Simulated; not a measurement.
**NiSb (Breithauptite): convergence and level of theory in optics**

Settings are changed, step by step, from a base run on NiSb (Breithauptite). The cell comes from an older database entry, whose edges can differ from later determinations, mostly by under a per cent.

Method: DFT, PBE, plane-wave PAW, default files, scalar-relativistic, independent-particle optical response without local fields.

Report form: the programs' logs are mostly left out.

The database entry behind the starting cell differs from later determinations by our own check (c about 0.3 % short), so it need not match the best structure at ambient conditions.

### Step 1. The starting structure

Symmetry: P6_3/mmc, No. 194, hexagonal system. The conventional cell has a = 3.928 Å, b = 3.928 Å, c = 5.120 Å, α = 90.00°, β = 90.00°, γ = 120.00°. Nearest to Sb lie 6 Ni at 2.60 Å. Nearest to Ni lie 2 Ni at 2.56 Å and 6 Sb at 2.60 Å. Farther neighbours are not listed.

As a file:

```cif
data_structure
_symmetry_space_group_name_H-M 'P6_3/mmc'
_symmetry_Int_Tables_number 194
_cell_length_a 3.9280
_cell_length_b 3.9280
_cell_length_c 5.1200
_cell_angle_alpha 90.000
_cell_angle_beta 90.000
_cell_angle_gamma 120.000
_cell_volume 68.41
loop_
_atom_site_label
_atom_site_type_symbol
_atom_site_symmetry_multiplicity
_atom_site_Wyckoff_symbol
_atom_site_fract_x
_atom_site_fract_y
_atom_site_fract_z
_atom_site_occupancy
Sb1 Sb 2 c 0.66667 0.33333 0.75000 1
Ni1 Ni 2 a 0.00000 0.00000 0.50000 1
```

### Step 2. Spectrum

With the density converged, the vertical transitions are summed over the zone.

File input.yaml:

```yaml
crystal:
  lattice:
    - [3.928, 0.0, 0.0]
    - [-1.964, 3.4017477861, 0.0]
    - [0.0, 0.0, 5.12]
  atoms:
    - { symbol: Sb, position: [0.6666666667, 0.3333333333, 0.75] }
    - { symbol: Sb, position: [0.3333333333, 0.6666666667, 0.25] }
    - { symbol: Ni, position: [0.0, 0.0, 0.5] }
    - { symbol: Ni, position: [0.0, 0.0, 0.0] }
kpoints:
  mp_grid: { grid: [9, 9, 6] }
scf:
  occupations: { method: fermi_dirac, width: 0.05 }
hamiltonian:
  xc: pbe
  pseudopotentials: { kind: paw }
output:
  optics:
    e_range: [0, 20]
    de: 0.05
    sigma: 0.15
    drude_damping: 0.05
    nscf_kmesh: { grid: [12, 12, 7] }
    bands: { spectra_wanted_up_to: 20 }
```

Run with:

```
dft run input.yaml --threads 4 --pin off --max-ram 8192MiB --backend cpu --events-out ev --progress --plain --runs-dir out
```

It took 97 s on 4 threads of Intel Xeon Platinum 8488C (Sapphire Rapids), shared host; peak memory 1.9 GiB; 6.1 min of CPU time.

This run has no spin polarisation, although Ni can carry a moment.

Read-outs, printed or worked out from the files:

| Item | Value |
| --- | --- |
| main peak of the optical conductivity above 1 eV, first axis | 3.589 eV |
| Drude plasma energy, first axis | 6.499 eV |
| bands summed | 78 |
| spectra valid up to | 31.96 eV |
| program's estimate of the k-sum error in Im epsilon | 0.23 % |
| electrons in the f-sum | 34.89 |

The Im ε by photon energy; read off at these points:

```
photon energy (eV)  E ∥ x or y  E ∥ z
              0.50        91.6   46.1
              1.00        38.1   22.1
              1.50        24.5   21.7
              2.00        14.8   11.7
              2.50        10.8   5.92
              3.00        17.6   17.1
              3.50        17.3   20.2
              3.65        16.7   21.0
              4.00        11.8   15.6
              4.50        8.53   11.7
              5.00        7.35   11.0
              5.50        6.78   7.20
              6.00        5.11   4.66
              6.50        4.53   5.34
              7.00        5.12   5.60
              7.50        4.76   5.24
              8.00        4.22   4.30
              8.50        4.20   2.67
              9.00        3.33   1.96
              9.50        2.77   2.02
             10.00        2.30   1.94
             10.50        2.03   2.27
             11.00        1.75   1.95
             11.50        1.53   1.64
             12.00        1.30   1.34
             12.50        1.06   1.20
             13.00       0.992   1.12
             13.50       0.950   1.12
             14.00       0.887  0.996
             14.50       0.788  0.945
             15.00       0.768  0.910
             15.50       0.708  0.848
             16.00       0.636  0.805
             16.50       0.595  0.712
             17.00       0.602  0.768
             17.50       0.602  0.663
             18.00       0.559  0.581
             18.50       0.508  0.644
             19.00       0.433  0.598
             19.50       0.415  0.547
             20.00       0.414  0.461
```

### Step 3. Functional LDA

Another local or semilocal functional on the same cell shows how much of the result is the choice of functional.

This step: DFT, LDA, plane-wave PAW, default files, scalar-relativistic, independent-particle optical response without local fields.

input.yaml: that of step 2 with these lines changed.

```diff
@@ -15,3 +15,3 @@
 hamiltonian:
-  xc: pbe
+  xc: lda
   pseudopotentials: { kind: paw }
```

Run time: 95 s. Hardware: 4 threads; peak memory 1.9 GiB; 5.9 min of CPU time.

Numbers from this step:

| Quantity | Value |
| --- | --- |
| main peak of the optical conductivity above 1 eV, first axis | 3.558 eV |
| Drude plasma energy, first axis | 6.522 eV |
| spectra valid up to | 31.98 eV |
| program's estimate of the k-sum error in Im epsilon | 0.24 % |
| electrons in the f-sum | 35.02 |

The runs together, line E ∥ x or y. Table of Im ε, E ∥ x or y by photon energy; read off at these points:

```
photon energy (eV)  base run  functional LDA
               0.5      91.6            96.2
               1.0      38.1            40.3
               1.5      24.5            24.4
               2.0      14.8            14.4
               2.5      10.8            11.3
               3.0      17.6            17.5
               3.5      17.3            17.1
               4.0      11.8            11.3
               4.5      8.53            8.28
               5.0      7.35            7.14
               5.5      6.78            6.72
               6.0      5.11            4.94
               6.5      4.53            4.35
               7.0      5.12            5.02
               7.5      4.76            4.63
               8.0      4.22            4.13
               8.5      4.20            4.19
               9.0      3.33            3.30
               9.5      2.77            2.74
              10.0      2.30            2.31
              10.5      2.03            2.02
              11.0      1.75            1.75
              11.5      1.53            1.54
              12.0      1.30            1.31
              12.5      1.06            1.07
              13.0     0.992           0.986
              13.5     0.950           0.947
              14.0     0.887           0.885
              14.5     0.788           0.789
              15.0     0.768           0.762
              15.5     0.708           0.717
              16.0     0.636           0.640
              16.5     0.595           0.598
              17.0     0.602           0.610
              17.5     0.602           0.614
              18.0     0.559           0.574
              18.5     0.508           0.514
              19.0     0.433           0.439
              19.5     0.415           0.418
              20.0     0.414           0.423
```

The conductivity's main peak above 1 eV goes from 3.59 to 3.56 eV and the Drude plasma energy along the first axis goes from 6.50 to 6.52 eV, at about the same cost.

### Step 4. Functional r2SCAN

r2SCAN is a meta-GGA; through the kinetic-energy density it tends to open gaps somewhat over a GGA.

This step: DFT, r2SCAN, plane-wave PAW, default files, scalar-relativistic, independent-particle optical response without local fields.

input.yaml: that of step 3 with these lines changed.

```diff
@@ -15,3 +15,3 @@
 hamiltonian:
-  xc: lda
+  xc: r2scan
   pseudopotentials: { kind: paw }
```

The job ended after 2 min (4 threads; peak memory 2.2 GiB; 7.7 min of CPU time).

Read-outs, printed or worked out from the files:

* main peak of the optical conductivity above 1 eV, first axis: 3.792 eV
* Drude plasma energy, first axis: 6.577 eV
* spectra valid up to: 33.59 eV
* program's estimate of the k-sum error in Im epsilon: 0.25 %
* electrons in the f-sum: 36.58

The Im ε, E ∥ x or y has structure finer than the step of the table below, so its rows give means over 1 eV, whole bins alone (the curve runs from 0.3 to 20 eV). Peaks (eV: height): base run 3.0: 17.7; functional r2SCAN 3.2: 16.9.

The runs together, line E ∥ x or y. Table of Im ε, E ∥ x or y by photon energy; means over each step:

```
photon energy (eV)  base run  functional r2SCAN
                 1      42.6               38.0
                 2      15.5               15.9
                 3      15.7               13.6
                 4      12.6               13.9
                 5      7.40               7.53
                 6      5.35               5.87
                 7      4.83               4.17
                 8      4.39               4.54
                 9      3.41               3.94
                10      2.32               2.77
                11      1.78               2.00
                12      1.29               1.54
                13     0.998               1.10
                14     0.875              0.930
                15     0.761              0.804
                16     0.638              0.711
                17     0.602              0.595
                18     0.562              0.567
                19     0.443              0.516
```

The conductivity's main peak above 1 eV goes from 3.59 to 3.79 eV and the Drude plasma energy along the first axis goes from 6.50 to 6.58 eV, at 1.3 times the base run's time.

### Step 5. Spin-orbit coupling

Spin-orbit coupling splits p, d and f bands, most on heavy atoms, and doubles the states to solve for.

This step: DFT, PBE, plane-wave PAW, default files, with spin-orbit coupling, independent-particle optical response without local fields.

input.yaml: that of step 4 with these lines changed.

```diff
@@ -15,4 +15,7 @@
 hamiltonian:
-  xc: r2scan
-  pseudopotentials: { kind: paw }
+  xc: pbe
+  pseudopotentials: { kind: paw_fr }
+magnetization:
+  noncollinear: true
+  spin_orbit: true
 output:
```

Run time: 14 min. Hardware: 4 threads; peak memory 5.4 GiB.

The run was cut off at the time limit after its SCF cycle had converged; no result of it is taken.

### Step 6. The ladder

Missteps, static runs and runs along another axis are left out of this table.

Times are for 4 threads of Intel Xeon Platinum 8488C (Sapphire Rapids), shared host. The series side by side:

```
no.                run  main peak of the optical conductivity above 1 eV, first axis (eV)  Drude plasma energy, first axis (eV)   time  memory (GiB)
  1           spectrum                                                              3.589                                 6.499   97 s           1.9
  2     functional LDA                                                              3.558                                 6.522   95 s           1.9
  3  functional r2SCAN                                                              3.792                                 6.577  2 min           2.2
```

### Step 7. Results

| Property | Result |
| --- | --- |
| main peak of the optical conductivity above 1 eV, first axis | 3.59 eV |
| Drude plasma energy, first axis | 6.50 eV |

The Drude plasma energy along the first axis moves most in “functional r2SCAN” (+1 %). It changes by under 1 % in “functional LDA”. Along x the bare Drude plasma energy is 6.5 eV; Re ε first rises through zero at 2.53 eV, far lower, because interband transitions screen the carriers. Im ε is 11 there, so the loss peak at that energy is weak. In the base run ε includes the program's bounded estimate of what the bands above those summed add. The carriers' damping of 0.05 eV is typed, not computed; at 0.8 eV the carriers give 9 % of Im ε along the first axis; the rest comes from the sum over bands, which at low energy also holds close bands and the noise of the mesh. The run has no spin polarisation; magnetic order or correlation, untested here, could change the spectrum. Spin-orbit coupling is left out of the base run although heavy atoms are present. The Fermi-Dirac width of 0.05 eV acts as an electron temperature of 580 K in the carriers' term. Besides steps told in other documents, this task had 1 step that ran out of time; those not told in a step above aren't shown.

[Logs are printed without paths, hosts, clocks, repeated set-up lines and the standing remarks that a program may print on its own settings, such as how far it seeks lower states.]

[Hosts, paths, dates, database ids (printed as entryN), source tags and the programs' standing remarks are cut or masked in the printed files.]
